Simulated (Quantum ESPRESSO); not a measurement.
## CaO (Lime): electronic free energy of the static lattice less the lowest against volume, fitted and tested on a withheld row

System: CaO (Lime), 1 Ca and 1 O in the cell, space group Fm-3m. From the study “CaO (Lime): phonon deformation potentials, worked out”.

Method: DFT PBE, scalar-relativistic, plane waves, PseudoDojo norm-conserving pseudopotentials (Quantum ESPRESSO 7.5). Settings shared by all rows: cutoff 92 Ry, 8×8×8 k-mesh, fixed occupations, SCF threshold 1.00e-12 Ry.

Each row is one run; the cell is scaled evenly and the fractional positions agree within 0.0002.

The table, with one value held back (times on 4 MPI ranks of Intel Xeon Platinum 8488C (Sapphire Rapids), shared host):

```csv
volume (Å³/atom),electronic free energy of the static lattice less the lowest (meV/atom),time
13.212,18.63,6.1 s
13.634,?,5.8 s
14.055,0.00,6.1 s
14.477,3.94,5.4 s
14.899,14.99,7.5 s
```

**Question.** Fit the rows given and predict the electronic free energy of the static lattice less the lowest at volume = 13.634 Å³/atom.

**Law.** Energy against volume follows the Birch–Murnaghan form, which is a polynomial in the Eulerian strain: second order (which fixes B′ at 4), a parabola in t = (V/14.055)^(−2/3) − 1. In symbols, E = c0 + c1 t + c2 t², with electronic free energy of the static lattice less the lowest in meV/atom.

**Fit.** Least squares on 4 rows gives c0 = 0.019985, c1 = 3.9257 and c2 = 10406.3.

```csv
volume (Å³/atom),t,computed,fit,computed − fit
13.212,0.042097,18.63,18.627,0.003
14.055,0,0.00,0.020,-0.020
14.477,-0.019529,3.94,3.912,0.028
14.899,-0.038131,14.99,15.001,-0.011
```

The slope vanishes at t = -1.89e-4, so the minimum lies at V = 14.055 × (1 + t)^(−3/2) = 14.06 Å³/atom. There B = V d²E/dV² = (4/9)(1 + t)² (d²E/dt²) / V = 105 GPa.

**Prediction.** At volume = 13.634 Å³/atom, t = 0.020481, so the law predicts 4.466 meV/atom. The computed value is 4.41 meV/atom, 0.056 below the prediction. The row lies between fitted rows, so this is an interpolation.

[Host names and launcher messages were left out of these logs when they were recorded.]

[Logs are printed without paths, hosts, clocks, repeated set-up lines and the standing remarks that a program may print on its own settings, such as how far it seeks lower states.]

[Hosts, paths, dates, database ids (printed as entryN), source tags and the programs' standing remarks are cut or masked in the printed files.]
